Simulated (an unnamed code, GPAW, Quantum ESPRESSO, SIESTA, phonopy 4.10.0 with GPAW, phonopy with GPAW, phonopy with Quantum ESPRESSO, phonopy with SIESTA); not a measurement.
# C (Diamond): modes at Γ in several programs

Is this structure of C (Diamond) stable at the zone centre, and do the programs agree?

Main program and level: GPAW 26.7.0; DFT LDA, scalar-relativistic, plane waves, GPAW PAW setups (first level).

**1. Set-up**

The structure is cubic, space group Fd-3m (No. 227). Conventional cell: a = 3.567 Å, b = 3.567 Å, c = 3.567 Å, α = 90.00°, β = 90.00°, γ = 90.00°. Nearest to C lie 4 C at 1.54 Å.

Structure file:

```cif
data_structure
_symmetry_space_group_name_H-M 'Fd-3m:1'
_symmetry_Int_Tables_number 227
_cell_length_a 3.5667
_cell_length_b 3.5667
_cell_length_c 3.5667
_cell_angle_alpha 90.000
_cell_angle_beta 90.000
_cell_angle_gamma 90.000
_cell_volume 45.37
loop_
_atom_site_label
_atom_site_type_symbol
_atom_site_symmetry_multiplicity
_atom_site_Wyckoff_symbol
_atom_site_fract_x
_atom_site_fract_y
_atom_site_fract_z
_atom_site_occupancy
C1 C 8 b 0.00000 0.50000 0.00000 1
```

**2. A probe with smearing**

A cheap run with smearing and empty bands tells whether the crystal has a gap, which sets the smearing width and the k meshes later on.

This step: DFT LDA, scalar-relativistic, plane waves, PAW (unnamed code).

File input.yaml:

```yaml
crystal:
  lattice:
    - [-1.78337, 0.0, 1.78337]
    - [0.0, 1.78337, 1.78337]
    - [-1.78337, 1.78337, 0.0]
  atoms:
    - { symbol: C, position: [0.5, 0.5, 0.5] }
    - { symbol: C, position: [0.25, 0.25, 0.25] }
kpoints:
  mp_grid: { grid: [8, 8, 8] }
hamiltonian:
  xc: lda
scf:
  occupations: { method: gaussian, width: 0.1 }
output:
  forces: true
  stress: true
  eigenvalues: true
```

The run is started by

```sh
dft run input.yaml --threads 2 --pin off --max-ram 5120MiB --backend cpu --events-out ev --progress --plain --runs-dir out
```

Numbers of over 12 decimals in the logs are rounded to 6 here.

What it wrote:

```text
Engine: dft, x86_64-unknown-linux-gnu
Pseudopotentials: kind: paw
Pseudopotential: C, paw, valence charge 4, recommended cutoff 420 eV (normal), C.paw
Functional definition: SPW92
  exchange = slater_x
  correlation = pw_c
Crystal: 2 atoms, lattice volume = 11.344 Å³
Basis set: ecut = 420 eV, 229 PW (Γ)
Bands: 8, of which v1, the nominal top of the filled ones, is band 4 counted from 1 (3 counted from 0)
Symmetry: 48 space group operations
Space group: Fd-3m (ITA 227), of the structure as read, at distance tolerance 2.2e-5 Å
k-points: 29 of 512
Non-local potential: C, projectors of the file, l = 0: 2, l = 1: 2, l = 2: 1
PAW form: soft (Blöchl's): semilocal exchange-correlation on the pseudo side does not see the compensation charge
PAW frozen core: C, regenerated for the run's functional, and the local potential with it (the file was generated under x = pbe(κ = 0.804, μ = 0.219515), c = pbe(β = 0.066725))
[...]
E_ewald      = -347.961363
  E_core_change = 0.125665  (= ΣΔE_core)
  E_smearing   = -0.000000  (= −TS)
  E_closure    = -0.000000  (closes the sum)
  Σ components = -485.970505   (vs F -485.970505, Δ=0.00e0)
--- Forces (eV/Å), atoms counted from 1 ---
  atom   1  C     -0.00000000     0.00000000    -0.00000000
  atom   2  C     -0.00000000     0.00000000    -0.00000000
  max |Σ_I F_I| component: 1.64e-16 eV/Å
--- Stress (GPa, compression-positive) ---
      -13.083436       0.000000       0.000000
       -0.000000     -13.083436      -0.000000
        0.000000      -0.000000     -13.083436
  P = ⅓ Tr σ = -13.0834 GPa (-130.834 kbar)
--- Band table (eV; the first three rows and the last of 29) ---
  k-point 0: bands = ["-8.2651", "13.0625", "13.0625", "13.0625", "18.6017", "18.6017", "18.6017", "26.5600"]
  k-point 1: bands = ["-7.8334", "10.6695", "12.4102", "12.4102", "19.4551", "19.4551", "19.9006", "26.8574"]
  k-point 2: bands = ["-6.5509", "6.5226", "11.3165", "11.3165", "20.7859", "20.7859", "21.2435", "27.6114"]
  k-point 28: bands = ["1.2759", "1.2759", "4.6974", "4.6974", "23.5069", "23.5069", "25.3746", "25.3746"]
[key lines of the parts left out:]
SCF converged after 6 iterations
Free energy (F): -485.970505 eV
Fermi energy:    15.113865 eV
```

The job ended after 1.3 s (2 threads of Intel Xeon Platinum 8488C (Sapphire Rapids), shared host; peak memory 0.29 GiB; 1.4 s of CPU time).

Numbers from this step:

```yaml
pressure: -13.08 GPa
gap_on_the_k_mesh: 4.104 eV
volume_per_atom: 5.672 Å³
```

A gap of 4.1 eV opens on this mesh, so the crystal is taken as an insulator; the start stands at -13 GPa.

**3. The level's own cell, GPAW LDA**

A level has its own equilibrium cell, which is sought here; levels that aren't relaxed below take the first one's cell. Plane waves don't move with the atoms and converge with the cutoff; the PAW setups add fixed atomic parts.

This step: DFT LDA, scalar-relativistic, plane waves, GPAW PAW setups (GPAW 26.7.0).

File relax.py:

```python
import os
import numpy as np
from ase.io import read, write
from gpaw import GPAW, PW, FermiDirac
from ase.constraints import FixSymmetry
from ase.optimize import BFGS
from ase.filters import FrechetCellFilter

def calculator(label):
    return GPAW(mode=PW(850), xc='LDA', kpts={'size': (10, 10, 10), 'gamma': True}, occupations=FermiDirac(0.01),
                convergence={'forces': 1e-4, 'density': 1e-7}, maxiter=200, txt=label + '.txt')

atoms = read('POSCAR')
atoms.set_constraint(FixSymmetry(atoms, symprec=1e-3))
atoms.calc = calculator('relax')
opt = BFGS(FrechetCellFilter(atoms), trajectory='relax.traj')
if not opt.run(fmax=0.002, steps=80):
    raise RuntimeError('relaxation not converged')
print('cell', atoms.cell.cellpar().round(4), 'volume per atom', round(atoms.get_volume() / len(atoms), 4))
```

File POSCAR:

```
C 
 1.0000000000000000
    -1.7833699999999999    0.0000000000000000    1.7833699999999999
     0.0000000000000000    1.7833699999999999    1.7833699999999999
    -1.7833699999999999    1.7833699999999999    0.0000000000000000
 C  
   2
Direct
  0.5000000000000000  0.5000000000000000  0.4999999999999999
  0.2500000000000000  0.2500000000000000  0.2500000000000000
```

The run is started by

```sh
mpirun -n 2 gpaw python relax.py
```

What it wrote:

```text
[clock times left out]
Step          Energy          fmax
BFGS:    0      -20.282499        0.477515
BFGS:    1      -20.290112        0.319107
BFGS:    2      -20.295126        0.008297
BFGS:    3      -20.295207        0.000130
cell [ 2.4967  2.4967  2.4967 60.     60.     60.    ] volume per atom 5.5024
cell [ 2.4967  2.4967  2.4967 60.     60.     60.    ] volume per atom 5.5024
```

Hardware: 2 MPI ranks.

The steps of the relaxation:

| step | energy less that of the first step (eV) | volume (Å³) |
| --- | --- | --- |
| 1 | 0.0000 | 11.34 |
| 2 | -0.0076 | 11.23 |
| 3 | -0.0126 | 11.00 |
| 4 | -0.0127 | 11.00 |

| conventional cell, symmetrised | before | after | change |
| --- | --- | --- | --- |
| a (Å) | 3.567 | 3.531 | -1.0 % |
| b (Å) | 3.567 | 3.531 | -1.0 % |
| c (Å) | 3.567 | 3.531 | -1.0 % |
| volume (Å³/atom) | 5.67 | 5.50 | -3.0 % |

The relaxed structure:

```
C
1.0
    -1.76544    0.00000    1.76544
     0.00000    1.76544    1.76544
    -1.76544    1.76544    0.00000
C
2
Direct
  0.50000 0.50000 0.50000
  0.25000 0.25000 0.25000
```

Numbers from this step:

- volume per atom: 5.502 Å³

The cutoff is raised for this step, since the stress converges more slowly than the forces and a low one would shrink the cell.

**4. Displaced cells, GPAW LDA (own cell)**

At the zone centre all cells move alike, so single atoms of the unit cell are moved, by 0.03 Å along the few directions that symmetry leaves unlike.

File forces.py:

```python
import os
import numpy as np
from ase.io import read, write
from gpaw import GPAW, PW, FermiDirac
from glob import glob
from ase.parallel import parprint, world

def calculator(label):
    return GPAW(mode=PW(600), xc='LDA', kpts={'size': (10, 10, 10), 'gamma': True}, occupations=FermiDirac(0.01),
                convergence={'forces': 1e-4, 'density': 1e-7}, maxiter=200, txt=label + '.txt')

forces = []
for name in sorted(glob('POSCAR-*')):
    atoms = read(name, format='vasp')
    atoms.calc = calculator(name.replace('POSCAR', 'disp'))
    forces.append(atoms.get_forces())
    parprint(name, 'energy', round(atoms.get_potential_energy(), 6), 'eV  largest force', round(float(abs(forces[-1]).max()), 5), 'eV/A', flush=True)
if world.rank == 0:
    np.save('forces.npy', np.array(forces))
```

File POSCAR:

```
C 
 1.0000000000000000
    -1.7654350000000005    0.0000000000000000    1.7654350000000005
     0.0000000000000000    1.7654350000000005    1.7654350000000005
    -1.7654350000000005    1.7654350000000005    0.0000000000000000
 C  
   2
Direct
  0.5000000000000000  0.5000000000000000  0.5000000000000000
  0.2500000000000000  0.2500000000000000  0.2500000000000000
```

File displace.py:

```python
import phonopy
from phonopy.interface.calculator import read_crystal_structure, write_supercells_with_displacements

cell, info = read_crystal_structure('POSCAR', interface_mode='vasp')
ph = phonopy.Phonopy(cell, supercell_matrix=[1, 1, 1], primitive_matrix='P')
ph.generate_displacements(distance=0.03)
write_supercells_with_displacements('vasp', ph.supercell, ph.supercells_with_displacements)
ph.save('phonopy_disp.yaml')
print(len(ph.supercells_with_displacements), 'displaced supercells of', len(ph.supercell), 'atoms')
```

The run is started by

```sh
python displace.py
mpirun -n 2 gpaw python forces.py
```

What it wrote:

```text
POSCAR-001 energy -20.255619 eV  largest force 0.82409 eV/A
```

Worked out from the results:

- net force left over, by displaced cell: 0 eV/Å

The largest force component is 0.82 eV/Å. The forces are taken at 600 eV, well under the cutoff of the relaxation, so they carry a larger basis error.

**5. From forces to phonons, GPAW LDA (own cell)**

Forces over shifts give the constants, symmetry fills in the rest, and the drift of the forces is removed so that the acoustic modes vanish at Γ.

File phonons.py:

```python
import numpy as np
import phonopy

ph = phonopy.load('phonopy_disp.yaml', produce_fc=False, is_nac=False)
f = np.load('forces.npy')
ph.forces = f - f.mean(axis=1, keepdims=True)
ph.produce_force_constants()
ph.symmetrize_force_constants()
ph.run_qpoints([[0, 0, 0]])
print('THz', np.round(ph.qpoints.frequencies[0], 3))
ph.set_irreps([0, 0, 0], degeneracy_tolerance=0.05)
ph.show_irreps()
```

The run is started by

```sh
python phonons.py
```

What it wrote:

```text
THz [ 0.     0.     0.    39.762 39.762 39.762]

-------------------------------
  Irreducible representations
-------------------------------
q-point: [0. 0. 0.]
Point group: m-3m
Point group at q-point: m-3m

Original rotation matrices:

     1         2         3         4         5         6
 --------  --------  --------  --------  --------  --------
  1  0  0   1  1  1   0  1  0   0  0 -1   0  0  1  -1  0  0
  0  1  0   0  0 -1   1  0  0   1  1  1  -1 -1 -1   0 -1  0
  0  0  1  -1  0  0  -1 -1 -1   0 -1  0   1  0  0   1  1  1

     7         8         9        10        11        12
 --------  --------  --------  --------  --------  --------
 -1 -1 -1   0 -1  0   0  0  1  -1  0  0  -1 -1 -1   0 -1  0
  0  0  1  -1  0  0   0  1  0   0  0 -1   1  0  0   1  1  1
  0  1  0   0  0 -1  -1 -1 -1   0 -1  0   0  0  1  -1  0  0

    13        14        15        16        17        18
 --------  --------  --------  --------  --------  --------
  1  0  0   1  1  1   0  1  0   0  0 -1  -1 -1 -1   0 -1  0
 -1 -1 -1   0 -1  0   0  0  1  -1  0  0   0  1  0   0  0 -1
  0  1  0   0  0 -1   1  0  0   1  1  1   1  0  0   1  1  1

    19        20        21        22        23        24
 --------  --------  --------  --------  --------  --------
  0  0  1  -1  0  0   0  1  0   0  0 -1   1  0  0   1  1  1
  1  0  0   1  1  1  -1 -1 -1   0 -1  0   0  0  1  -1  0  0
  0  1  0   0  0 -1   0  0  1  -1  0  0  -1 -1 -1   0 -1  0

    25        26        27        28        29        30
 --------  --------  --------  --------  --------  --------
 -1  0  0  -1 -1 -1   0 -1  0   0  0  1   0  0 -1   1  0  0
  0 -1  0   0  0  1  -1  0  0  -1 -1 -1   1  1  1   0  1  0
  0  0 -1   1  0  0   1  1  1   0  1  0  -1  0  0  -1 -1 -1

    31        32        33        34        35        36
 --------  --------  --------  --------  --------  --------
  1  1  1   0  1  0   0  0 -1   1  0  0   1  1  1   0  1  0
[...]
37        38        39        40        41        42
 --------  --------  --------  --------  --------  --------
[...]
43        44        45        46        47        48
 --------  --------  --------  --------  --------  --------
[...]
Transformation matrix:

-0.500  0.000 -0.500
 0.000  0.500  0.500
 0.500  0.500  0.000

Rotation matrices after transformation matrix:

     E        C4       C4^2       C4       C4^2       C2
 --------  --------  --------  --------  --------  --------
[...]
C4^2       C2        C3        C2        C3        C4
 --------  --------  --------  --------  --------  --------
[...]
C3        C2        C3        C4        C3        C4
 --------  --------  --------  --------  --------  --------
[...]
C3        C2        C3        C2        C3        C4
 --------  --------  --------  --------  --------  --------
[...]
i        S4        sgh       S4        sgh       sgd
 --------  --------  --------  --------  --------  --------
[...]
sgh       sgd       S6        sgd       S6        S4
 --------  --------  --------  --------  --------  --------
[...]
0 -1  0  -1  0  0  -1  0  0   0  1  0   1  0  0   0 -1  0
  0  0  1   0  0  1   0 -1  0  -1  0  0   0  1  0   1  0  0

    S6        sgd       S6        S4        S6        S4
 --------  --------  --------  --------  --------  --------
  0  0  1   0  0  1   0  0  1   0  0  1   0 -1  0  -1  0  0
 -1  0  0   0  1  0   1  0  0   0 -1  0   0  0 -1   0  0 -1
  0  1  0   1  0  0   0 -1  0  -1  0  0  -1  0  0   0  1  0

    S6        sgd       S6        sgd       S6        S4
 --------  --------  --------  --------  --------  --------
  0  1  0   1  0  0   0  1  0   1  0  0   0 -1  0  -1  0  0
  0  0 -1   0  0 -1   0  0  1   0  0  1   0  0  1   0  0  1
  1  0  0   0 -1  0  -1  0  0   0  1  0   1  0  0   0 -1  0

Character table:

  1 (  -0.000): T1u
    ( 3,   0.0) ( 1,   0.0) ( 1, 180.0) ( 1,   0.0) ( 1, 180.0) ( 1, 180.0)
    ( 1, 180.0) ( 1, 180.0) ( 0,   0.0) ( 1, 180.0) ( 0,   0.0) ( 1,   0.0)
    ( 0,   0.0) ( 1, 180.0) ( 0,   0.0) ( 1,   0.0) ( 0,   0.0) ( 1,   0.0)
    ( 0,   0.0) ( 1, 180.0) ( 0,   0.0) ( 1, 180.0) ( 0,   0.0) ( 1,   0.0)
    ( 3, 180.0) ( 1, 180.0) ( 1,   0.0) ( 1, 180.0) ( 1,   0.0) ( 1,   0.0)
    ( 1,   0.0) ( 1,   0.0) ( 0,   0.0) ( 1,   0.0) ( 0,   0.0) ( 1, 180.0)
    ( 0,   0.0) ( 1,   0.0) ( 0,   0.0) ( 1, 180.0) ( 0,   0.0) ( 1, 180.0)
    ( 0,   0.0) ( 1,   0.0) ( 0,   0.0) ( 1,   0.0) ( 0,   0.0) ( 1, 180.0)

  4 (  39.762): T2g
    ( 3,   0.0) ( 1, 180.0) ( 1, 180.0) ( 1, 180.0) ( 1, 180.0) ( 1,   0.0)
    ( 1, 180.0) ( 1,   0.0) ( 0,   0.0) ( 1,   0.0) ( 0,   0.0) ( 1, 180.0)
    ( 0,   0.0) ( 1,   0.0) ( 0,   0.0) ( 1, 180.0) ( 0,   0.0) ( 1, 180.0)
    ( 0,   0.0) ( 1,   0.0) ( 0,   0.0) ( 1,   0.0) ( 0,   0.0) ( 1, 180.0)
    ( 3,   0.0) ( 1, 180.0) ( 1, 180.0) ( 1, 180.0) ( 1, 180.0) ( 1,   0.0)
    ( 1, 180.0) ( 1,   0.0) ( 0,   0.0) ( 1,   0.0) ( 0,   0.0) ( 1, 180.0)
    ( 0,   0.0) ( 1,   0.0) ( 0,   0.0) ( 1, 180.0) ( 0,   0.0) ( 1, 180.0)
    ( 0,   0.0) ( 1,   0.0) ( 0,   0.0) ( 1,   0.0) ( 0,   0.0) ( 1, 180.0)
```

Worked out from the results:

```yaml
highest_optical_zone_centre_mode_no_lo_to_term: 1326 cm⁻¹
lowest_optical_zone_centre_mode: 1326 cm⁻¹
```

No LO-TO term; unit eigenvectors of the mass-weighted matrix. Modes at Γ:

| mode | frequency (cm⁻¹) | symmetry |
| --- | --- | --- |
| 1 | 0.0 | T1u |
| 2 | 0.0 | T1u |
| 3 | 0.0 | T1u |
| 4 | 1326.3 | T2g |
| 5 | 1326.3 | T2g |
| 6 | 1326.3 | T2g |

Displacements in mode 4 (1326.3 cm⁻¹), the largest set to 1:
```
C1   1.00  0.00  0.00
C2  -1.00  0.00  0.00
```

The lowest optical mode at Γ lies at 1326 cm⁻¹.

**6. The level's own cell, Quantum ESPRESSO LDA**

A level has its own equilibrium cell, which is sought here; levels that aren't relaxed below take the first one's cell. Plane waves with JTH PAW potentials: the basis doesn't move with the atoms and converges with the cutoff.

This step: DFT LDA, scalar-relativistic, plane waves, JTH PAW pseudopotentials (Quantum ESPRESSO 7.5).

File relax.py:

```python
import os
import numpy as np
from ase.io import read, write
from ase.calculators.espresso import Espresso, EspressoProfile
from ase.constraints import FixSymmetry
from ase.optimize import BFGS
from ase.filters import FrechetCellFilter

def calculator(label):
    return Espresso(profile=EspressoProfile(command='mpirun -n 2 pw.x -nk 2', pseudo_dir=os.path.abspath('pseudo')), directory=label,
                    pseudopotentials={'C': 'C.upf'}, kpts=(10, 10, 10),
                    input_data=dict(ecutwfc=68.0, ecutrho=340.0, occupations='smearing', smearing='gaussian', degauss=0.002, conv_thr=1e-10,
                                    mixing_beta=0.7, electron_maxstep=200, tprnfor=True, tstress=True))

atoms = read('POSCAR')
atoms.set_constraint(FixSymmetry(atoms, symprec=1e-3))
atoms.calc = calculator('relax')
opt = BFGS(FrechetCellFilter(atoms), trajectory='relax.traj')
if not opt.run(fmax=0.002, steps=80):
    raise RuntimeError('relaxation not converged')
print('cell', atoms.cell.cellpar().round(4), 'volume per atom', round(atoms.get_volume() / len(atoms), 4))
```

POSCAR is that of step 4.

The run is started by

```sh
python relax.py
```

What it wrote:

```text
[clock times left out]
Step          Energy          fmax
BFGS:    0     -484.991987        0.020562
BFGS:    1     -484.992000        0.013503
BFGS:    2     -484.992011        0.000040
cell [ 2.4956  2.4956  2.4956 60.     60.     60.    ] volume per atom 5.4954
```

Little changed from the start: no atom moved by 0.005 Å and no cell edge by 0.1 %.

Numbers from this step:

- volume per atom: 5.495 Å³

Its volume is 0.1 % below that of the first level. The cutoff is raised for this step, since the stress converges more slowly than the forces and a low one would shrink the cell.

**7. Displaced cells, Quantum ESPRESSO LDA (own cell)**

File forces.py:

```python
import os
import numpy as np
from ase.io import read, write
from ase.calculators.espresso import Espresso, EspressoProfile
from glob import glob

def calculator(label):
    return Espresso(profile=EspressoProfile(command='mpirun -n 2 pw.x -nk 2', pseudo_dir=os.path.abspath('pseudo')), directory=label,
                    pseudopotentials={'C': 'C.upf'}, kpts=(10, 10, 10),
                    input_data=dict(ecutwfc=50.0, ecutrho=250.0, occupations='smearing', smearing='gaussian', degauss=0.002, conv_thr=1e-10,
                                    mixing_beta=0.7, electron_maxstep=200, tprnfor=True, tstress=False))

forces = []
for name in sorted(glob('POSCAR-*')):
    atoms = read(name, format='vasp')
    atoms.calc = calculator(name.replace('POSCAR', 'disp'))
    forces.append(atoms.get_forces())
    print(name, 'energy', round(atoms.get_potential_energy(), 6), 'eV  largest force', round(float(abs(forces[-1]).max()), 5), 'eV/A', flush=True)
np.save('forces.npy', np.array(forces))
```

File POSCAR:

```
C 
 1.0000000000000000
    -1.7646797999999990    0.0000000000000000    1.7646797999999992
     0.0000000000000000    1.7646797999999999    1.7646797999999990
    -1.7646797999999990    1.7646798000000001    0.0000000000000000
 C  
   2
Direct
  0.5000000000000001  0.5000000000000000  0.5000000000000000
  0.2500000000000001  0.2500000000000000  0.2500000000000000
```

displace.py is that of step 4.

The run is started by

```sh
python displace.py
python forces.py
```

What it wrote:

```text
POSCAR-001 energy -484.966849 eV  largest force 0.82204 eV/A
```

Hardware: 2 MPI ranks.

The largest force component is 0.82 eV/Å. The forces are taken at 50 Ry, well under the cutoff of the relaxation, so they carry a larger basis error.

(Part 1 of 2 ends here.)

[Host names and launcher messages were left out of these logs when they were recorded.]

[Logs are printed without paths, hosts, clocks, repeated set-up lines and the standing remarks that a program may print on its own settings, such as how far it seeks lower states.]

[Hosts, paths, dates, database ids (printed as entryN), source tags and the programs' standing remarks are cut or masked in the printed files.]
